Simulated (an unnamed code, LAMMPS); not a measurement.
## Glassy 63SiO2-14B2O3-11Na2O-11CaO (mol %) (111 atoms): a reference run and its variants

Density of this cell: 2.52 g/cm³. The cell holds 111 atoms: 22 Si, 10 B, 8 Na, 4 Ca and 67 O. Its edges and angles: a = 11.218 Å, b = 11.218 Å, c = 11.218 Å, α = 90.0°, β = 90.0°, γ = 90.0°. 111 atoms (22 Si, 10 B, 8 Na, 4 Ca, 67 O) placed at random at 2.33 g/cm³, melted at 3000 K for 20 ps at fixed volume with the Buckingham and Coulomb pair potential of Guillot and Sator (Geochim. Cosmochim. Acta 71, 1249 (2007)) with the boron terms of Wang et al. (J. Non-Cryst. Solids 498, 294 (2018)). Quenched from 3000 K to 300 K at 30 K/ps and fixed volume, held 10 ps at zero pressure.

Geometry: as built.

Reference run: Kohn-Sham DFT, PBE, PAW (set soft_2), plane waves (unnamed code), cutoff 420 eV, Γ point, fixed occupations.

| Property | Result |
| --- | --- |
| r.m.s. force component | 1.111 eV/Å |
| pressure | -0.4417 GPa |
| gap (highest filled to lowest empty level) | 2.538 eV |
| SCF cycles | 10 |
| time | 26 s on 8 threads of Arm Neoverse N1, shared host |

**Question.** The same geometry is run again with each of these changes. How far do the results move, and how long does each run take?
- functional PBE0
- functional r2SCAN (500 eV)
- functional RPBE
- k-mesh 2×2×2
- support functions high
- support functions medium
- norm-conserving potentials (1240 eV)

Each row is set against the plane-wave reference (Kohn-Sham DFT, PBE, PAW (set soft_2), plane waves; r.m.s. force component 1.11 eV/Å). Energies are set beside the reference only for runs with its functional, potentials and electron count. Times are for 8 threads of Arm Neoverse N1, shared host. The reference's time includes ELF and grids, which some other runs skip.

| run | Δ force, r.m.s. (meV/Å) | share of r.m.s. force (%) | Δ energy (meV/atom) | Δ pressure (GPa) | Δ gap (eV) | cycles | time | host memory (GiB) |
| --- | --- | --- | --- | --- | --- | --- | --- | --- |
| reference | - | - | - | - | - | 10 | 26 s | 2.0 |
| functional PBE0 | 183 | 16.4 | - | -4.76 | 2.25 | 18 | 6.4 min | 4.9 |
| functional r2SCAN (500 eV) | 144 | 12.9 | - | -4.53 | 0.486 | 10 | 61 s | 4.5 |
| functional RPBE | 64.4 | 5.80 | - | 3.20 | 0.0999 | 10 | 25 s | 2.0 |
| k-mesh 2×2×2 | 2.94 | 0.265 | -0.506 | 0.0029 | 0.0069 | 10 | 3.8 min | 12 |
| support functions high | 1.08 | 0.0971 | -4.83 | 5.0e-4 | 3.0e-4 | 21 | 13 min | 11 |
| support functions medium | 1.22 | 0.109 | -4.76 | 0.0056 | -5.0e-4 | 15 | 3.2 min | 4.4 |
| norm-conserving potentials (1240 eV) | 14.2 | 1.28 | - | 0.0397 | 0.0052 | 14 | 2.3 min | 7.3 |

Among the changes of functional, dispersion, potentials or spin set against this reference, functional PBE0 moves the forces most, by 183 meV/Å r.m.s. (16 %). Among numerical settings the force difference runs from 1.1 meV/Å (support functions high) to 2.9 meV/Å (k-mesh 2×2×2). At 111 atoms the fastest of the runs at a preset level, support functions medium, takes roughly 7.4 times the time of plane waves (whose run also made extra analyses, so the like-for-like ratio is larger), in 15 SCF cycles against 10. In energy the support functions at preset levels lie below plane waves at 420 eV. Their grid holds more waves than that cutoff, so part of the difference is likely the reference's own basis error. The gap changes by +2.25 eV with PBE0. 

[Hosts, paths, dates, database ids (printed as entryN), source tags and the programs' standing remarks are cut or masked in the printed files.]
